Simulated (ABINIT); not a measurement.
## Completion of the band sum in GW: MgO (Periclase)

Aim: few bands, with and without a completion of the sum over empty states, for MgO (Periclase).

Calculated with ABINIT 10.8.3; PBE and many-body steps on it, plane waves.

The database entry behind the starting cell differs from later determinations by our own check (about 0.1 % long), so it need not match the best structure at ambient conditions.

## Step 1: The starting structure

It takes space group Fm-3m (No. 225, cubic). The conventional cell has a = 4.217 Å, b = 4.217 Å, c = 4.217 Å, α = 90.00°, β = 90.00°, γ = 90.00°. Mg has 6 O at 2.11 Å nearest. Nearest to O lie 6 Mg at 2.11 Å. Farther neighbours and most contacts between anions are not listed.

Structure file:

```cif
data_structure
_symmetry_space_group_name_H-M 'Fm-3m'
_symmetry_Int_Tables_number 225
_cell_length_a 4.2170
_cell_length_b 4.2170
_cell_length_c 4.2170
_cell_angle_alpha 90.000
_cell_angle_beta 90.000
_cell_angle_gamma 90.000
_cell_volume 74.99
loop_
_atom_site_label
_atom_site_type_symbol
_atom_site_symmetry_multiplicity
_atom_site_Wyckoff_symbol
_atom_site_fract_x
_atom_site_fract_y
_atom_site_fract_z
_atom_site_occupancy
Mg1 Mg 4 a 0.00000 0.00000 0.00000 1
O1 O 4 b 0.50000 0.00000 0.00000 1
```

The cell and positions come from the Crystallography Open Database and are kept as given unless a step says otherwise.

## Step 2: Empty states on the mesh, 6×6×6 mesh, 174 bands

This step: ABINIT 10.8.3; DFT, PBE, plane waves, norm-conserving pseudopotentials.

The sums over transitions need many empty states on a uniform mesh; this step solves for them.

Contents of run.abi:

```
acell 3*1.0 Angstrom
rprim 
  -0.000000000000 2.108500000000 2.108500000000
  2.108500000000 0.000000000000 2.108500000000
  2.108500000000 2.108500000000 0.000000000000
ntypat 2
znucl 12 8
natom 2
typat 1 2
xred 
  0.000000000000 0.000000000000 0.000000000000
  0.500000000000 0.500000000000 0.500000000000
pp_dirpath "pseudos"
pseudos "Mg.upf, O.upf"
ecut 38
ngkpt 6 6 6
nshiftk 1
shiftk 0 0 0
kptopt 1
chksymbreak 0
irdden 1
istwfk *1
nband 174
prtvol 0
optdriver 6
gwr_task "HDIAGO"
paral_kgb 0
occopt 1
indata_prefix "in"
outdata_prefix "out"
tmpdata_prefix "tmp"
```

Launch:

```bash
> OMP_NUM_THREADS=1 mpirun -n 8 abinit run.abi > log
```

The program printed:

```text
.Version 10.8.3 of ABINIT. v10.8.2 released Aug 2026.

 Symmetries : space group Fm -3 m (#225); Bravais cF (face-center cubic)
[... echo of the input left out ...]
== DATASET  1 ==================================================================
-   mpi_nproc: 8, omp_nthreads: 1 (-1 if OMP is not activated)

--- !DatasetInfo
iteration_state: {dtset: 1, }
dimensions: {natom: 2, nkpt: 16, mband: 174, nsppol: 1, nspinor: 1, nspden: 1, mpw: 1430, }
cutoff_energies: {ecut:  38.0, pawecutdg:  -1.0, }
[...]
Direct band gap semiconductor
 Fundamental gap:     4.733 (eV)
   VBM:     4.693 (eV) at k: [ 0.0000E+00,  0.0000E+00,  0.0000E+00]
   CBM:     9.426 (eV) at k: [ 0.0000E+00,  0.0000E+00,  0.0000E+00]
 Direct gap:         4.733 (eV) at k: [ 0.0000E+00,  0.0000E+00,  0.0000E+00]

== END DATASET(S) ==============================================================
================================================================================

 -outvars: echo values of variables after computation  --------
           etotal      0.0000000000E+00
            nband         174
             nkpt          16
          spgroup         225
 [... the other variables as echoed above ...]

 Calculation completed.
```

Run time: 6.7 s. Hardware: 8 MPI ranks of Arm Neoverse V2, shared host; peak memory 1.4 GiB; 53 s of CPU time.

This step gave:

```
gap                                                           : 4.733 eV
k of the valence top                                          : 0, 0, 0
k of the conduction bottom                                    : 0, 0, 0
least direct gap                                              : 4.733 eV
k points computed                                             : 16
lowest point of the top converged band, above the valence top : 221.2354 eV
```

On this mesh the gap is 4.733 eV.

The density comes from a self-consistent run that is not shown.

## Step 3: Screening, 6×6×6 mesh, 166 bands, screening to 304.8 eV

The RPA dielectric matrix is built and inverted for each q.

This step: RPA screening on PBE, plane waves, norm-conserving pseudopotentials.

Changes to run.abi since step 2:

```diff
@@ -20,10 +20,11 @@
 chksymbreak 0
-irdden 1
 istwfk *1
-nband 174
-prtvol 0
-optdriver 6
-gwr_task "HDIAGO"
-paral_kgb 0
 occopt 1
+irdwfk 1
+optdriver 3
+nband 166
+ecuteps 11.2
+inclvkb 2
+awtr 1
+symchi 1
 indata_prefix "in"
```

The program printed:

```text
.Version 10.8.3 of ABINIT. v10.8.2 released Aug 2026.

 Symmetries : space group Fm -3 m (#225); Bravais cF (face-center cubic)
[... echo of the input left out ...]
== DATASET  1 ==================================================================
-   mpi_nproc: 8, omp_nthreads: 1 (-1 if OMP is not activated)

--- !DatasetInfo
iteration_state: {dtset: 1, }
dimensions: {natom: 2, nkpt: 16, mband: 166, nsppol: 1, nspinor: 1, nspden: 1, mpw: 1430, }
cutoff_energies: {ecut:  38.0, pawecutdg:  -1.0, }
electrons: {nelect:   1.60000000E+01, charge:   0.00000000E+00, occopt:   1.00000000E+00, tsmear:   1.00000000E-02, }

 SCREENING: Calculation of the susceptibility and dielectric matrices

 Based on a program developped by R.W. Godby, V. Olevano, G. Onida, and L. Reining.
 Incorporated in ABINIT by V. Olevano, G.-M. Rignanese, and M. Torrent.
.Using double precision arithmetic ; gwpc =  8

[... cell and pseudopotentials left out ...]
--------------------------------------------------------------------------------

 ==== K-mesh for the wavefunctions ====
 Number of points in the irreducible wedge :    16
[... list of points left out ...]
 Together with 48 symmetry operations and time-reversal symmetry
 yields   216 points in the full Brillouin Zone.

 ==== Q-mesh for the screening function ====
 Number of points in the irreducible wedge :    16
[... list of points left out ...]
 Together with 48 symmetry operations and time-reversal symmetry
 yields   216 points in the full Brillouin Zone.

 setmesh: FFT mesh size selected  =    24x   24x   24
          total number of points  =        13824

 vcoul_init : cutoff-mode = AUXILIARY_FUNCTION
 q-points for optical limit:   1
     1)      0.000010    0.000020    0.000030

- screening: taking advantage of time-reversal symmetry
- Maximum band index for partially occupied states nbvw = 8
- Remaining bands to be divided among processors   nbcw = 158
- Number of bands treated by each node ~19

 Number of electrons calculated from density =   16.0000; Expected =   16.0000
 average of density, n =  0.126466
 r_s =    1.2359
 omega_plasma =   34.3038 [eV]

 calculating chi0 at frequencies [eV] :
  1    0.000000E+00    0.000000E+00
  2    0.000000E+00    3.430377E+01

--------------------------------------------------------------------------------
  q-point number  1        q = ( 0.000000, 0.000000, 0.000000) [r.l.u.]
--------------------------------------------------------------------------------
[... chi0 elements left out ...]
 For q-point:  0.000010 0.000020 0.000030
  dielectric constant =   3.0343
  dielectric constant without local fields =   3.2587

  Average fulfillment of the sum rule on Im[epsilon] for q-point    1 :     86.09  [%]
[... wings left out ...]
  q-point number  2        q = ( 0.166667, 0.000000, 0.000000) [r.l.u.]
--------------------------------------------------------------------------------
[... chi0 elements left out ...]
  Average fulfillment of the sum rule on Im[epsilon] for q-point    2 :     97.27  [%]

 [... 14 further q-points ...]
```

Wall time 75 s (8 MPI ranks); peak memory 1.6 GiB.

This step gave:

```
ε∞ with local fields, on this mesh, along the program's q direction : 3.034
the same without local fields                                       : 3.259
plasma frequency                                                    : 34.30 eV
plane waves in the screening matrix                                 : 259
```

Local fields lower ε∞ by 7 %.

## Step 4: 166 bands

The self-energy is evaluated for the states that the input lists, and the levels follow from it, in one-shot runs by the linearised quasiparticle equation.

This step: G0W0 on PBE, plane waves, norm-conserving pseudopotentials.

Changes to run.abi since step 3:

```diff
@@ -23,8 +23,15 @@
 irdwfk 1
-optdriver 3
+optdriver 4
 nband 166
+gwcalctyp 0
+ecutsigx 38
+symsigma 1
+nkptgw 1
+kptgw 
+  0.0000000000 0.0000000000 0.0000000000
+bdgw 
+  6 12
 ecuteps 11.2
-inclvkb 2
-awtr 1
-symchi 1
+irdscr 1
+ppmodel 1
 indata_prefix "in"
```

The program printed:

```text
.Version 10.8.3 of ABINIT. v10.8.2 released Aug 2026.

 Symmetries : space group Fm -3 m (#225); Bravais cF (face-center cubic)
[... echo of the input left out ...]
== DATASET  1 ==================================================================
-   mpi_nproc: 8, omp_nthreads: 1 (-1 if OMP is not activated)

--- !DatasetInfo
iteration_state: {dtset: 1, }
dimensions: {natom: 2, nkpt: 16, mband: 166, nsppol: 1, nspinor: 1, nspden: 1, mpw: 1430, }
cutoff_energies: {ecut:  38.0, pawecutdg:  -1.0, }
electrons: {nelect:   1.60000000E+01, charge:   0.00000000E+00, occopt:   1.00000000E+00, tsmear:   1.00000000E-02, }

 SIGMA: Calculation of the GW corrections

 Based on a program developped by R.W. Godby, V. Olevano, G. Onida, and L. Reining.
 Incorporated in ABINIT by V. Olevano, G.-M. Rignanese, and M. Torrent.
.Using double precision arithmetic ; gwpc =  8

[... cell and pseudopotentials left out ...]
--------------------------------------------------------------------------------

 ==== K-mesh for the wavefunctions ====
 Number of points in the irreducible wedge :    16
[... list of points left out ...]
 Together with 48 symmetry operations and time-reversal symmetry
 yields   216 points in the full Brillouin Zone.

 ==== Q-mesh for screening function ====
 Number of points in the irreducible wedge :    16
[... list of points left out ...]
 Together with 48 symmetry operations and time-reversal symmetry
 yields   216 points in the full Brillouin Zone.

 vcoul_init : cutoff-mode = AUXILIARY_FUNCTION
 q-points for optical limit:   1
     1)      0.000010    0.000020    0.000030
 setmesh: FFT mesh size selected  =    32x   32x   32
          total number of points  =        32768

 Number of electrons calculated from density =   16.0000; Expected =   16.0000
 average of density, n =  0.126466
 r_s =    1.2359
 omega_plasma =   34.3038 [eV]

 === KS Band Gaps ===
  >>>> For spin  1
   Minimum direct gap =   4.7331 [eV], located at k-point      :   0.0000  0.0000  0.0000
   Fundamental gap    =   4.7331 [eV], Top of valence bands at :   0.0000  0.0000  0.0000
                                       Bottom of conduction at :   0.0000  0.0000  0.0000
 SIGMA fundamental parameters:
 PLASMON POLE MODEL  1
 number of plane-waves for SigmaX                 1411
 number of plane-waves for SigmaC and W            259
 number of plane-waves for wavefunctions          1411
 number of bands                                   166
 number of independent spin polarizations            1
 number of spinorial components                      1
 number of k-points in IBZ                          16
 number of q-points in IBZ                          16
 number of symmetry operations                      48
 number of k-points in BZ                          216
 number of q-points in BZ                          216
 number of frequencies for dSigma/dE                 9
 frequency step for dSigma/dE [eV]                0.25
 number of omega for Sigma on real axis              0
 max omega for Sigma on real axis  [eV]           0.00
 zcut for avoiding poles [eV]                     0.10

 EPSILON^-1 parameters (SCR file):
 dimension of the eps^-1 matrix on file            259
 dimension of the eps^-1 matrix used               259
 number of plane-waves for wavefunctions          1411
 number of bands                                   166
 number of q-points in IBZ                          16
 number of frequencies                               2
 number of real frequencies                          1
 number of imag frequencies                          1

 matrix elements of self-energy operator (all in [eV])

 Perturbative Calculation

--- !SelfEnergy_ee
iteration_state: {dtset: 1, }
kpoint     : [   0.000,    0.000,    0.000, ]
spin       : 1
KS_gap     :    4.733
QP_gap     :    7.073
Delta_QP_KS:    2.340
data: !SigmaeeData |
     Band     E0 <VxcDFT>   SigX SigC(E0)      Z dSigC/dE  Sig(E)    E-E0       E
        6   4.693 -20.107 -25.567   3.571   0.805  -0.242 -21.628  -1.521   3.172
        7   4.693 -20.107 -25.567   3.571   0.805  -0.242 -21.628  -1.521   3.172
        8   4.693 -20.107 -25.567   3.571   0.805  -0.242 -21.628  -1.521   3.172
        9   9.426 -13.453  -8.885  -3.608   0.854  -0.172 -12.633   0.820  10.246
       10  20.632  -9.568  -3.679  -4.671   0.862  -0.160  -8.518   1.051  21.683
       11  20.632  -9.568  -3.679  -4.671   0.862  -0.160  -8.518   1.051  21.683
       12  20.632  -9.568  -3.679  -4.671   0.862  -0.160  -8.518   1.051  21.683

== END DATASET(S) ==============================================================
================================================================================

 -outvars: echo values of variables after computation  --------
           etotal      0.0000000000E+00
            nband         166
             nkpt          16
          spgroup         225
 [... the other variables as echoed above ...]

 Calculation completed.
```

It took 8 s on 8 MPI ranks; peak memory 1.6 GiB; 63 s of CPU time.

This step gave:

| Item | Value |
| --- | --- |
| G0W0 gap on the points computed | 7.074 eV |
| starting gap on the mesh | 4.733 eV |
| k of the valence top | 0, 0, 0 |
| k of the conduction bottom | 0, 0, 0 |
| Z at the valence top | 0.805 |
| Z at the conduction bottom | 0.854 |
| least direct G0W0 gap on the computed points | 7.074 eV |

The gap on the mesh goes from 4.73 eV to 7.07 eV, a correction of +2.34 eV.

## Step 5: Screening, 6×6×6 mesh, 22 bands, screening to 304.8 eV

This step: RPA screening on PBE, plane waves, norm-conserving pseudopotentials.

Changes to run.abi since step 4:

```diff
@@ -23,15 +23,8 @@
 irdwfk 1
-optdriver 4
-nband 166
-gwcalctyp 0
-ecutsigx 38
-symsigma 1
-nkptgw 1
-kptgw 
-  0.0000000000 0.0000000000 0.0000000000
-bdgw 
-  6 12
+optdriver 3
+nband 22
 ecuteps 11.2
-irdscr 1
-ppmodel 1
+inclvkb 2
+awtr 1
+symchi 1
 indata_prefix "in"
```

The program printed:

```text
.Version 10.8.3 of ABINIT. v10.8.2 released Aug 2026.

 Symmetries : space group Fm -3 m (#225); Bravais cF (face-center cubic)
[... echo of the input left out ...]
== DATASET  1 ==================================================================
-   mpi_nproc: 8, omp_nthreads: 1 (-1 if OMP is not activated)

--- !DatasetInfo
iteration_state: {dtset: 1, }
dimensions: {natom: 2, nkpt: 16, mband: 22, nsppol: 1, nspinor: 1, nspden: 1, mpw: 1430, }
cutoff_energies: {ecut:  38.0, pawecutdg:  -1.0, }
electrons: {nelect:   1.60000000E+01, charge:   0.00000000E+00, occopt:   1.00000000E+00, tsmear:   1.00000000E-02, }

 SCREENING: Calculation of the susceptibility and dielectric matrices

 Based on a program developped by R.W. Godby, V. Olevano, G. Onida, and L. Reining.
 Incorporated in ABINIT by V. Olevano, G.-M. Rignanese, and M. Torrent.
.Using double precision arithmetic ; gwpc =  8

[... cell and pseudopotentials left out ...]
--------------------------------------------------------------------------------

 ==== K-mesh for the wavefunctions ====
 Number of points in the irreducible wedge :    16
[... list of points left out ...]
 Together with 48 symmetry operations and time-reversal symmetry
 yields   216 points in the full Brillouin Zone.

 ==== Q-mesh for the screening function ====
 Number of points in the irreducible wedge :    16
[... list of points left out ...]
 Together with 48 symmetry operations and time-reversal symmetry
 yields   216 points in the full Brillouin Zone.

 setmesh: FFT mesh size selected  =    24x   24x   24
          total number of points  =        13824

 vcoul_init : cutoff-mode = AUXILIARY_FUNCTION
 q-points for optical limit:   1
     1)      0.000010    0.000020    0.000030

- screening: taking advantage of time-reversal symmetry
- Maximum band index for partially occupied states nbvw = 8
- Remaining bands to be divided among processors   nbcw = 14
- Number of bands treated by each node ~1

 Number of electrons calculated from density =   16.0000; Expected =   16.0000
 average of density, n =  0.126466
 r_s =    1.2359
 omega_plasma =   34.3038 [eV]

 calculating chi0 at frequencies [eV] :
  1    0.000000E+00    0.000000E+00
  2    0.000000E+00    3.430377E+01

--------------------------------------------------------------------------------
  q-point number  1        q = ( 0.000000, 0.000000, 0.000000) [r.l.u.]
--------------------------------------------------------------------------------
[... chi0 elements left out ...]
 For q-point:  0.000010 0.000020 0.000030
  dielectric constant =   2.9882
  dielectric constant without local fields =   3.2026

  Average fulfillment of the sum rule on Im[epsilon] for q-point    1 :     20.16  [%]
[... wings left out ...]
  q-point number  2        q = ( 0.166667, 0.000000, 0.000000) [r.l.u.]
--------------------------------------------------------------------------------
[... chi0 elements left out ...]
  Average fulfillment of the sum rule on Im[epsilon] for q-point    2 :     44.58  [%]

 [... 14 further q-points ...]
```

It took 9.7 s on 8 MPI ranks; peak memory 0.92 GiB.

Numbers from this step:

| Quantity | Value |
| --- | --- |
| ε∞ with local fields, on this mesh, along the program's q direction | 2.988 |
| the same without local fields | 3.203 |
| plasma frequency | 34.30 eV |
| plane waves in the screening matrix | 259 |

[end of part 1 of 2]

[Paths, hosts, dates, memory and timing lines, banners, echoed tables and standing remarks are left out of the program output.]

[Logs are printed without paths, hosts, clocks, repeated set-up lines and the standing remarks that a program may print on its own settings, such as how far it seeks lower states.]

[Runs of the session that timed out or met a known fault of the program may be left out.]

[Hosts, paths, dates, database ids (printed as entryN), source tags and the programs' standing remarks are cut or masked in the printed files.]

[G0W0 gaps are taken among the corrected bands and points alone; a level outside them can change the order at an edge.]

[Where the unnamed code stands beside ABINIT at settings called matched, ABINIT's density can come from a denser mesh and the files from another edition; pairs whose starting gaps differed by over 0.03 eV were left out, so agreement reads better than it is.]
